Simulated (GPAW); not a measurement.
## Second-order optical response of AlN

How strongly does AlN double the frequency of light? The cell comes from an older database entry, whose edges can differ from later determinations, mostly by under a per cent.

Calculated with GPAW 26.7.0; DFT, LDA, plane-wave PAW (GPAW data sets), scalar-relativistic, independent-particle second-harmonic generation.

The database entry behind the starting cell differs from later determinations by our own check (inner coordinate u about 0.002 short), so it need not match the best structure at ambient conditions.

**1. The starting structure**

Symmetry: P6_3mc, No. 186, hexagonal system. The conventional cell has a = 3.113 Å, b = 3.113 Å, c = 4.981 Å, α = 90.00°, β = 90.00°, γ = 120.00°. Nearest to Al lie 4 N at 1.89 Å. Nearest to N lie 4 Al at 1.89 Å. Farther neighbours and most contacts between anions are not listed.

Coordinates:

```cif
data_structure
_symmetry_space_group_name_H-M 'P 1'
_symmetry_Int_Tables_number 1
_cell_length_a 3.1130
_cell_length_b 3.1130
_cell_length_c 4.9810
_cell_angle_alpha 90.000
_cell_angle_beta 90.000
_cell_angle_gamma 120.000
_cell_volume 41.80
loop_
_atom_site_label
_atom_site_type_symbol
_atom_site_fract_x
_atom_site_fract_y
_atom_site_fract_z
_atom_site_occupancy
Al1 Al 0.66667 0.33333 0.50000 1
Al2 Al 0.33333 0.66667 0.00000 1
N3 N 0.66667 0.33333 0.88000 1
N4 N 0.33333 0.66667 0.38000 1
```

**2. Ground state**

The self-consistent density comes first; it also tells whether there is a gap, which decides the occupations and the need for a Drude term.

This step: DFT, LDA, plane-wave PAW (GPAW data sets), scalar-relativistic, ground state (GPAW 26.7.0).

Input file gs.py:

```python
from ase import Atoms
from ase.dft.bandgap import bandgap
from gpaw import GPAW, PW, FermiDirac

atoms = Atoms(['Al', 'Al', 'N', 'N'],
              cell=[[3.113000000011, 0.000000000000, 0.000000000000],
                    [-1.556500000006, 2.695937081990, 0.000000000000],
                    [0.000000000000, 0.000000000000, 4.981000000000]],
              scaled_positions=[[0.666666666667, 0.333333333333, 0.500000000000],
                                [0.333333333333, 0.666666666667, 0.000000000000],
                                [0.666666666667, 0.333333333333, 0.880000000000],
                                [0.333333333333, 0.666666666667, 0.380000000000]],
              pbc=[True, True, True])
atoms.calc = GPAW(mode=PW(500), xc='LDA', kpts={'size': (9, 9, 5), 'gamma': True},
                  occupations=FermiDirac(0.05), maxiter=150, txt='gs.txt')
print('energy (eV)', atoms.get_potential_energy())
print('Fermi level (eV)', atoms.calc.get_fermi_level())
print('valence electrons', atoms.calc.get_number_of_electrons())
print('gap (eV)', bandgap(atoms.calc, output=None)[0])
print('direct gap (eV)', bandgap(atoms.calc, direct=True, output=None)[0])
atoms.calc.write('gs.gpw')
```

Launch:

```sh
> OMP_NUM_THREADS=1 python gs.py
```

Numbers of over 12 decimals in the logs are rounded to 6 here.

The log of the run:

```text
__  _  _
 | _ |_)|_||  |
 |__||  | ||/\| - 26.7.0

Versions:
  Python: 3.12.14
  ASE:    3.29.0
  Numpy:  2.5.5
  Scipy:  1.18.1
  Libxc:  7.0.0

Input parameters:
  mode=PW(ecut=500.0),
  kpts=MonkhorstPack(size=(9, 9, 5), gamma=True),
  maxiter=150,
  occupations=Occupations(name='fermi-dirac', width=0.05, fixmagmom=False),
  xc=XC(name='LDA')

Diagonalizing LCAO Hamiltonian
Converting LCAO to pw mode

           N

[...]
|          1 |        -7.040 |     2.000 |
|          2 |        -0.178 |     2.000 |
[...]
|         12 |        16.829 |     0.000 |
|         13 |        18.793 |     0.000 |

Gap: 4.179 eV
Transition (v -> c):
  (s=0, k=0, n=7, [0.00, 0.00, 0.00]) -> (s=0, k=0, n=8, [0.00, 0.00, 0.00])
No difference between direct/indirect transitions

--- standard output ---
energy (eV) -31.586398
Fermi level (eV) 6.782405
valence electrons 16.0
gap (eV) 4.179112
direct gap (eV) 4.179112
[key lines of the parts left out:]
Converged in 8 steps
Free energy:     -31.586398
dipole moment: (-0.000008, 0.000004, -6.825044)  # |e|*Ang
```

Run time: 15 s. Hardware: 1 thread of Arm Neoverse V1, shared host; peak memory 0.16 GiB.

Numbers from this step:

```
energy                 : -31.59 eV
Fermi energy           : 6.782 eV
gap on the k-mesh      : 4.179 eV
direct gap on the mesh : 4.179 eV
electrons              : 16
```

There is a gap, 4.18 eV on this mesh (points off the mesh can give less).

**3. Momentum matrix elements**

Second-order sums need momentum matrix elements between all pairs of bands on a mesh that isn't folded by the point group.

This step: DFT, LDA, plane-wave PAW (GPAW data sets), scalar-relativistic, bands at fixed density, momentum matrix elements (GPAW 26.7.0).

Input file nlo.py:

```python
from ase.dft.bandgap import bandgap
from gpaw import GPAW, FermiDirac
from gpaw.nlopt.matrixel import make_nlodata

calc = GPAW('gs.gpw').fixed_density(kpts={'size': (10, 10, 6), 'gamma': False}, nbands=30, convergence={'bands': 24},
                                    occupations=FermiDirac(0.001), symmetry={'point_group': False, 'time_reversal': True}, txt='nlo.txt')
print('gap (eV)', bandgap(calc, output=None)[0])
print('direct gap (eV)', bandgap(calc, direct=True, output=None)[0])
print('top band over the Fermi level (eV)', min(calc.get_eigenvalues(kpt=k)[23] for k in range(len(calc.get_ibz_k_points()))) - calc.get_fermi_level())
calc.write('nlo.gpw', mode='all')
make_nlodata('nlo.gpw', ni=0, nf=24).write('mml.npz')
```

Launch:

```sh
> OMP_NUM_THREADS=1 python nlo.py
```

The log of the run:

```text
Diagonalizing LCAO Hamiltonian
Converting LCAO to pw mode
convergence criteria:
- Maximum integral of absolute [eigenst]ate change: 4e-08 eV^2 / valence electron
maximum number of iterations: 150

SCF iterations
|iter     |      energy | eigst |  dens |
|iter:   1||             | +2.53 |       |
|iter:   2||             | +1.06 |       |
|iter:   3||             | -0.55 |       |
[...]
|iter:   7||             | -6.08 |       |
|iter:   8||             | -7.21 |       |
|iter:   9||             | -7.81c|       |
SCF steps: 9
  __  _  _
 | _ |_)|_||  |
[...]
Versions:
  Python: 3.12.14
  ASE:    3.29.0
  Numpy:  2.5.5
  Scipy:  1.18.1
  Libxc:  7.0.0

Input parameters:
  mode=PW(ecut=500.0),
  convergence={'bands': 24},
  gpts=array([18, 18, 27]),
  kpts=MonkhorstPack(size=(10, 10, 6), gamma=False),
  maxiter=150,
  nbands=30,
  occupations=Occupations(name='fermi-dirac', width=0.001, fixmagmom=False),
  parallel={},
  symmetry=Symmetry(point_group=False),
  xc=XC(name='LDA')

--- standard output ---
gap (eV) 4.577655
direct gap (eV) 4.577655
top band over the Fermi level (eV) 19.997318
At least 0.02 GB of memory is required on master.
Calculating momentum matrix elements for spin channel 0.
10.859585s |----------------------------------------| Time: 5.395s
```

Wall time 3.1 min (1 thread); peak memory 0.42 GiB.

This step gave:

| Item | Value |
| --- | --- |
| direct gap on the mesh | 4.578 eV |

**4. Second-harmonic generation**

The second-order response, which needs sums over three bands.

This step: DFT, LDA, plane-wave PAW (GPAW data sets), scalar-relativistic, independent-particle second-harmonic generation (GPAW 26.7.0).

Input file shg.py:

```python
import numpy as np
from gpaw.mpi import world
from gpaw.nlopt.basic import NLOData
from gpaw.nlopt.shg import get_shg

nlodata = NLOData.load('mml.npz', comm=world)
w = np.linspace(0.05, 6, 121)
for pol in ['xxz', 'zxx', 'zzz']:
    x = get_shg(nlodata, freqs=w, eta=0.05, pol=pol, eshift=0, gauge='lg', out_name=f'shg_{pol}.npy')
    np.savetxt(f'shg_{pol}.txt', np.c_[w, x[1].real * 1e12, x[1].imag * 1e12], fmt='%.5g', header='eV, Re and Im chi(2) in pm/V')
```

Launch:

```sh
> OMP_NUM_THREADS=1 python shg.py
```

The log of the run:

```text

--- standard output ---
Calculating SHG spectrum (in 1 cores).
Calculation in the lg gauge for element xxz.
At least 47.46 MB of memory is required.
43.837166s |----------------------------------------| Time: 21.837s

Calculating SHG spectrum (in 1 cores).
Calculation in the lg gauge for element zxx.
At least 47.46 MB of memory is required.
44.435191s |----------------------------------------| Time: 22.256s

Calculating SHG spectrum (in 1 cores).
Calculation in the lg gauge for element zzz.
At least 47.46 MB of memory is required.
44.477463s |----------------------------------------| Time: 22.269s
```

Run time: 67 s. Hardware: 1 thread; peak memory 0.12 GiB.

This step gave:

| Quantity | Value |
| --- | --- |
| largest chi(2) component at low energy | 8.339 pm/V |
| largest chi(2) at a resonance | 231.1 pm/V |

Sum at mesh points, not converged in k. |χ(2)(−2ω;ω,ω)| against pump photon energy:

```
pump photon energy (eV)  xxz (pm/V)  zxx (pm/V)  zzz (pm/V)
                   0.25       0.771       0.423        8.40
                   0.50       0.793       0.433        8.61
                   0.75       0.831       0.453        8.98
                   1.00       0.888       0.489        9.55
                   1.25       0.969       0.554        10.4
                   1.50        1.08       0.681        11.5
                   1.75        1.22       0.971        13.2
                   2.00        1.39        1.88        16.0
                   2.25        1.90        10.1        21.4
                   2.50        9.86        4.29        21.1
                   2.75        9.25        7.80        29.5
                   3.00        21.6        23.0        62.8
                   3.25        32.9        17.9        65.2
                   3.50        36.2        27.8        68.8
                   3.75        21.1        43.0        76.3
                   4.00        32.6        34.4        66.7
                   4.25        30.2        60.2        40.6
                   4.50        44.5        63.5        47.7
                   4.75        19.8        70.3        67.6
                   5.00        42.3        76.2        35.9
                   5.25        35.5        54.9        45.7
                   5.50        49.2        64.0        81.3
                   5.75        58.1        39.7         180
                   6.00        88.0         148         123
```

**5. Shift current**

Without inversion, absorption moves charge within the cell, which gives a direct current under uniform light.

This step: DFT, LDA, plane-wave PAW (GPAW data sets), scalar-relativistic, independent-particle shift current (GPAW 26.7.0).

Input file shift.py:

```python
import numpy as np
from gpaw.mpi import world
from gpaw.nlopt.basic import NLOData
from gpaw.nlopt.shift import get_shift

nlodata = NLOData.load('mml.npz', comm=world)
w = np.linspace(0.0, 8, 121)
for pol in ['xxz', 'zxx', 'zzz']:
    x = get_shift(nlodata, freqs=w, eta=0.2, pol=pol, eshift=0, Etol=0.01, out_name=f'shift_{pol}.npy')
    np.savetxt(f'shift_{pol}.txt', np.c_[w, x[1].real * 1e6], fmt='%.5g', header='eV, sigma in uA/V^2')
```

Launch:

```sh
> OMP_NUM_THREADS=1 python shift.py
```

The log of the run:

```text

--- standard output ---
Calculating shift current (in 1 cores).
Calculation for element xxz.
At least 47.46 MB of memory is required.
1.299334s |----------------------------------------| Time: 0.603s

Calculating shift current (in 1 cores).
Calculation for element zxx.
At least 47.46 MB of memory is required.
1.245546s |----------------------------------------| Time: 0.603s

Calculating shift current (in 1 cores).
Calculation for element zzz.
At least 47.46 MB of memory is required.
1.160645s |----------------------------------------| Time: 0.563s
```

It took 2.5 s on 1 thread; peak memory 0.12 GiB.

This step gave:

| Item | Value |
| --- | --- |
| largest shift conductivity in size | 17.79 uA/V² |

Sum at mesh points, not converged in k. The shift-current conductivity by photon energy; values in uA/V²:

```
photon energy (eV)       xxz      zxx      zzz
              0.00         0        0        0
              0.25  -0.00468  0.00227  0.00177
              0.50  -0.00942  0.00458  0.00356
              0.75   -0.0143  0.00699  0.00538
              1.00   -0.0194  0.00955  0.00725
              1.25   -0.0249   0.0123  0.00918
              1.50   -0.0307   0.0153   0.0112
              1.75   -0.0371   0.0188   0.0133
              2.00   -0.0443   0.0227   0.0155
              2.25   -0.0523   0.0272   0.0178
              2.50   -0.0616   0.0326   0.0201
              2.75   -0.0724   0.0392   0.0225
              3.00   -0.0853   0.0473   0.0247
              3.25    -0.101   0.0579   0.0263
              3.50    -0.121   0.0721   0.0264
              3.75    -0.148   0.0928   0.0225
              4.00    -0.188    0.127  0.00686
              4.25    -0.259    0.204  -0.0538
              4.50    -0.425    0.418   -0.281
              4.75    -0.594    0.407   -0.393
              5.00    -0.747    0.330   -0.248
              5.25    -0.925    0.436   0.0235
              5.50     -1.29    0.524    0.170
              5.75     -1.84     1.13    0.401
              6.00     -3.93     2.82    0.915
              6.25     -5.34     7.27     1.42
              6.50     -7.31     17.1    0.180
              6.75     -7.20     10.5     1.05
              7.00     -7.60     1.46     5.32
              7.25     -8.19    -5.80     8.02
              7.50     -8.41    -4.50     4.85
              7.75     -6.35    -3.14     3.46
              8.00     -4.60    -2.06     2.14
```

**6. Scissors in SHG of 1 eV**

The gap is opened by hand; the transitions move up and the static response falls.

This step: DFT, LDA, plane-wave PAW (GPAW data sets), scalar-relativistic, independent-particle second-harmonic generation (GPAW 26.7.0).

Input file shg.py:

```python
import numpy as np
from gpaw.mpi import world
from gpaw.nlopt.basic import NLOData
from gpaw.nlopt.shg import get_shg

nlodata = NLOData.load('mml.npz', comm=world)
w = np.linspace(0.05, 6, 121)
for pol in ['xxz', 'zxx']:
    x = get_shg(nlodata, freqs=w, eta=0.15, pol=pol, eshift=1, gauge='lg', out_name=f'shg_{pol}.npy')
    np.savetxt(f'shg_{pol}.txt', np.c_[w, x[1].real * 1e12, x[1].imag * 1e12], fmt='%.5g', header='eV, Re and Im chi(2) in pm/V')
```

Launch:

```sh
> OMP_NUM_THREADS=1 python shg.py
```

The log of the run:

```text

--- standard output ---
Calculating SHG spectrum (in 1 cores).
Calculation in the lg gauge for element xxz.
At least 47.46 MB of memory is required.
43.994522s |----------------------------------------| Time: 21.956s

Calculating SHG spectrum (in 1 cores).
Calculation in the lg gauge for element zxx.
At least 47.46 MB of memory is required.
44.914412s |----------------------------------------| Time: 22.350s
```

Wall time 45 s (1 thread); peak memory 0.12 GiB.

Numbers from this step:

| Property | Result |
| --- | --- |
| largest chi(2) component at low energy | 0.5383 pm/V |
| largest chi(2) at a resonance | 44.89 pm/V |

Sum at mesh points, not converged in k. Table of |χ(2)(−2ω;ω,ω)| by pump photon energy:

```
pump photon energy (eV)  xxz (pm/V)  zxx (pm/V)
                    0.2       0.541       0.315
                    0.4       0.548       0.317
                    0.6       0.561       0.322
                    0.8       0.579       0.329
                    1.0       0.605       0.338
                    1.2       0.638       0.353
                    1.4       0.680       0.374
                    1.6       0.733       0.405
                    1.8       0.800       0.455
                    2.0       0.884       0.540
                    2.2       0.987       0.696
                    2.4        1.11        1.03
                    2.6        1.21        1.89
                    2.8        1.09        3.16
                    3.0        4.09        1.21
                    3.2        5.88        4.23
                    3.4        10.7        7.09
                    3.6        16.8        12.8
                    3.8        19.3        14.8
                    4.0        20.5        20.9
                    4.2        18.8        28.1
                    4.4        20.6        22.9
                    4.6        20.6        27.7
                    4.8        23.5        36.4
                    5.0        25.3        39.8
                    5.2        19.0        41.6
                    5.4        20.6        43.8
                    5.6        24.6        43.1
                    5.8        26.3        36.1
                    6.0        31.4        38.2
```

The low-energy χ(2) xxz goes from 0.764 to 0.538 pm/V, at about the same cost with the bands' step included (this step alone took 45 s, against 67 s).

**7. What came out**

| Quantity | Value |
| --- | --- |
| largest chi(2) component at low energy (second-harmonic generation, zzz) | 8.34 pm/V |
| largest shift conductivity in size (shift current) | 17.8 uA/V² |
| largest chi(2) component at low energy (scissors in SHG of 1 eV, xxz) | 0.538 pm/V |

**Reading.** χ(2) at low energy, read on the largest component that both runs hold, moves in “scissors in SHG of 1 eV” (-30 %). The largest component at low energy is 8.34 pm/V; the highest resonance of the components run reaches 231 pm/V on the program's fine grid, a height that hangs on mesh and broadening. Heights and fine structure depend on the k-mesh and the broadening typed. These are independent-particle sums without local fields or excitons; the scissors shift is typed, and χ(2) falls as the gap grows. Far below the gap xxz and zxx should agree (Kleinman symmetry); they don't here, so these values are doubtful. Second-order sums converge slowly in k, and this mesh is coarse, so single components can be off by a large factor.

[Machine, clock and banner lines and Python warnings are left out of the logs.]

[Logs are printed without paths, hosts, clocks, repeated set-up lines and the standing remarks that a program may print on its own settings, such as how far it seeks lower states.]

[Hosts, paths, dates, database ids (printed as entryN), source tags and the programs' standing remarks are cut or masked in the printed files.]
